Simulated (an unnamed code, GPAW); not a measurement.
# Cost against accuracy in the optics of VSe2 (model structure), part 2 of 2

Aim: to see which settings the spectrum of VSe2 (model structure) depends on, and what each costs. The cell was made here by substitution or stacking, whether or not such a phase is known. The cell is first relaxed with the unnamed code.

GPAW 26.7.0; DFT, RPBE, plane-wave PAW (GPAW data sets), scalar-relativistic, RPA, optical limit.

So far. Step 3 (Ground state): There are states at the Fermi level within the smearing, so the occupations stay smeared and the carriers get a Drude term.

## 9. Broadening, 0.02 eV

Only the lines' width or shape changes, not the transitions.

The input, df.py:

```python
from gpaw.response.df import DielectricFunction

df = DielectricFunction('full.gpw', frequencies={'type': 'nonlinear', 'domega0': 0.03, 'omega2': 8},
                        ecut=30,
                        eta=0.02,
                        nbands=48,
                        truncation='2D',
                        rate=0.05,
                        txt='df.txt')
for direction in ['x']:
    df.get_polarizability(xc='RPA', direction=direction, filename=f'df_{direction}.csv')
```

Command:

```sh
$ OMP_NUM_THREADS=1 python df.py
```

Numbers of over 12 decimals in the logs are rounded to 6 here.

The log of the run:

```text
Using integrator: PointIntegrator
NonLinearFrequencyDescriptor(from 0.000 to 87.150 eV, 528 points)
Nonperiodic BCs:  [False False  True]
Using integrator: PointIntegrator
NonLinearFrequencyDescriptor(from 0.000 to 87.150 eV, 528 points)
Nonperiodic BCs:  [False False  True]
Using integrator: PointIntegrator

Calculating chi0 body with:
    Ground state adapter containing:
    Number of spins: 2
    Number of kpoints: 900
    Number of irreducible kpoints: 91
    Number of completely occupied states: 10
    Number of partially occupied states: 15

[...]
Integral kind: spectral function wings

Calculating drude chi0 with:
    Number of frequency points:528
    Plasma frequency decay rate: 0.05 eV

    Ground state adapter containing:
    Number of spins: 2
    Number of kpoints: 900
    Number of irreducible kpoints: 91
    Number of completely occupied states: 10
    Number of partially occupied states: 15

Symmetries of q_c:
    Direct symmetries (Uq -> q): 6
    Indirect symmetries (TUq -> q): 6
In total 12 allowed symmetries.

91 groups of equivalent kpoints. 89.888889% reduction.

Integral kind: intraband
Plasma frequency:
[[1.66-0.j 0.  +0.j 0.  -0.j]
 [0.  +0.j 1.66-0.j 0.  +0.j]
 [0.  +0.j 0.  +0.j 0.01-0.j]]
```

The absorbance of the free sheet has structure finer than the step of the table below, so its rows give means over 0.5 eV, whole bins alone (the curve runs from 0.305 to 17.2 eV). Peaks (eV: height): base run 1.31: 10.5, 3.55: 13.6, 4.29: 11.7, 9.96: 13.3, 12.67: 7.62; broadening, 0.02 eV 1.31: 11.6, 3.55: 14.5, 3.85: 13.6, 4.29: 12.4, 4.61: 12.0, 9.02: 11.7, 9.96: 13.8.

The runs together. Table of absorbance of the free sheet by photon energy; means over each step:

| photon energy (eV) | base run (%) | broadening, 0.02 eV (%) |
| --- | --- | --- |
| 1.0 | 7.63 | 7.83 |
| 1.5 | 7.73 | 7.92 |
| 2.0 | 4.55 | 4.23 |
| 2.5 | 6.97 | 7.04 |
| 3.0 | 8.79 | 8.76 |
| 3.5 | 12.4 | 12.8 |
| 4.0 | 11.0 | 11.0 |
| 4.5 | 11.1 | 11.3 |
| 5.0 | 9.07 | 9.12 |
| 5.5 | 5.27 | 5.08 |
| 6.0 | 4.53 | 4.45 |
| 6.5 | 3.71 | 3.53 |
| 7.0 | 4.52 | 4.46 |
| 7.5 | 5.94 | 5.90 |
| 8.0 | 7.55 | 7.54 |
| 8.5 | 8.82 | 8.82 |
| 9.0 | 10.5 | 10.6 |
| 9.5 | 11.4 | 11.5 |
| 10.0 | 12.3 | 12.5 |
| 10.5 | 9.87 | 9.87 |
| 11.0 | 8.04 | 8.00 |
| 11.5 | 6.91 | 6.83 |
| 12.0 | 6.51 | 6.42 |
| 12.5 | 7.30 | 7.37 |
| 13.0 | 6.71 | 6.69 |
| 13.5 | 6.21 | 6.21 |
| 14.0 | 5.82 | 5.81 |
| 14.5 | 5.17 | 5.10 |
| 15.0 | 5.21 | 5.21 |
| 15.5 | 4.98 | 4.95 |
| 16.0 | 4.92 | 4.90 |
| 16.5 | 5.24 | 5.26 |

## 10. Local-field cutoff, 20 eV

The size of the dielectric matrix is changed.

The input, df.py:

```python
from gpaw.response.df import DielectricFunction

df = DielectricFunction('full.gpw', frequencies={'type': 'nonlinear', 'domega0': 0.03, 'omega2': 8},
                        ecut=20,
                        eta=0.05,
                        nbands=48,
                        truncation='2D',
                        rate=0.05,
                        txt='df.txt')
for direction in ['z']:
    df.get_polarizability(xc='RPA', direction=direction, filename=f'df_{direction}.csv')
```

Command:

```sh
$ OMP_NUM_THREADS=1 python df.py
```

The log of the run:

```text
Using integrator: PointIntegrator
NonLinearFrequencyDescriptor(from 0.000 to 87.150 eV, 528 points)
Nonperiodic BCs:  [False False  True]
Using integrator: PointIntegrator
NonLinearFrequencyDescriptor(from 0.000 to 87.150 eV, 528 points)
Nonperiodic BCs:  [False False  True]
Using integrator: PointIntegrator

Calculating chi0 body with:
    Ground state adapter containing:
    Number of spins: 2
    Number of kpoints: 900
    Number of irreducible kpoints: 91
    Number of completely occupied states: 10
    Number of partially occupied states: 15

[...]
Integral kind: spectral function wings

Calculating drude chi0 with:
    Number of frequency points:528
    Plasma frequency decay rate: 0.05 eV

    Ground state adapter containing:
    Number of spins: 2
    Number of kpoints: 900
    Number of irreducible kpoints: 91
    Number of completely occupied states: 10
    Number of partially occupied states: 15

Symmetries of q_c:
    Direct symmetries (Uq -> q): 6
    Indirect symmetries (TUq -> q): 6
In total 12 allowed symmetries.

91 groups of equivalent kpoints. 89.888889% reduction.

Integral kind: intraband
Plasma frequency:
[[1.66-0.j 0.  +0.j 0.  -0.j]
 [0.  +0.j 1.66-0.j 0.  +0.j]
 [0.  +0.j 0.  +0.j 0.01-0.j]]
```

The local-field cutoff is low, so local fields may not be converged.

The Im polarisability per area has structure finer than the step of the table below, so its rows give means over 0.5 eV, whole bins alone (the curve runs from 0.305 to 17.2 eV). Peaks (eV: height): base run 7.91: 0.115, 12.67: 0.222; local-field cutoff, 20 eV 7.15: 0.111, 12.67: 0.212.

The runs together. The Im polarisability per area by photon energy; means over each step:

| photon energy (eV) | base run (Å) | local-field cutoff, 20 eV (Å) |
| --- | --- | --- |
| 1.0 | 0.00325 | 0.00323 |
| 1.5 | 0.00234 | 0.00224 |
| 2.0 | 0.00339 | 0.00328 |
| 2.5 | 0.00749 | 0.00752 |
| 3.0 | 0.00839 | 0.00866 |
| 3.5 | 0.00622 | 0.00616 |
| 4.0 | 0.00768 | 0.00760 |
| 4.5 | 0.00799 | 0.00801 |
| 5.0 | 0.0141 | 0.0142 |
| 5.5 | 0.0192 | 0.0192 |
| 6.0 | 0.0710 | 0.0706 |
| 6.5 | 0.0740 | 0.0733 |
| 7.0 | 0.0883 | 0.0886 |
| 7.5 | 0.102 | 0.0997 |
| 8.0 | 0.105 | 0.0973 |
| 8.5 | 0.0798 | 0.0742 |
| 9.0 | 0.0639 | 0.0605 |
| 9.5 | 0.0824 | 0.0796 |
| 10.0 | 0.135 | 0.132 |
| 10.5 | 0.128 | 0.123 |
| 11.0 | 0.140 | 0.137 |
| 11.5 | 0.161 | 0.152 |
| 12.0 | 0.189 | 0.178 |
| 12.5 | 0.203 | 0.192 |
| 13.0 | 0.188 | 0.179 |
| 13.5 | 0.173 | 0.160 |
| 14.0 | 0.155 | 0.147 |
| 14.5 | 0.175 | 0.168 |
| 15.0 | 0.222 | 0.209 |
| 15.5 | 0.254 | 0.229 |
| 16.0 | 0.271 | 0.248 |
| 16.5 | 0.367 | 0.342 |

## 11. Outcome

In words: The carriers' damping of 0.05 eV is typed, not computed; it shapes the response at the lowest energies. The magnetic state comes from one start and need not be the lowest. The curves end at 17 eV, about where the summed bands run out. GPAW gives the polarisability directly, with the Coulomb interaction cut off across the sheet. In this version of GPAW the matrix elements of the optical limit are incomplete, which can lower ε − 1 by up to a tenth where first-row anions or d states rule, and shift it by more in d metals. GPAW's carrier term has the form −ωp²/(ω + i·rate)², which damps like twice the rate and fails at low energy, so the curves leave the lowest energies out. In the base run the sum runs over mesh points 0.07 Å⁻¹ apart with no interpolation, so peaks are partly noise of the mesh, and the Drude plasma energy, a sum over the Fermi surface, isn't converged.

[Machine, clock and banner lines and Python warnings are left out of the logs.]

[Logs are printed without paths, hosts, clocks, repeated set-up lines and the standing remarks that a program may print on its own settings, such as how far it seeks lower states.]

[Hosts, paths, dates, database ids (printed as entryN), source tags and the programs' standing remarks are cut or masked in the printed files.]
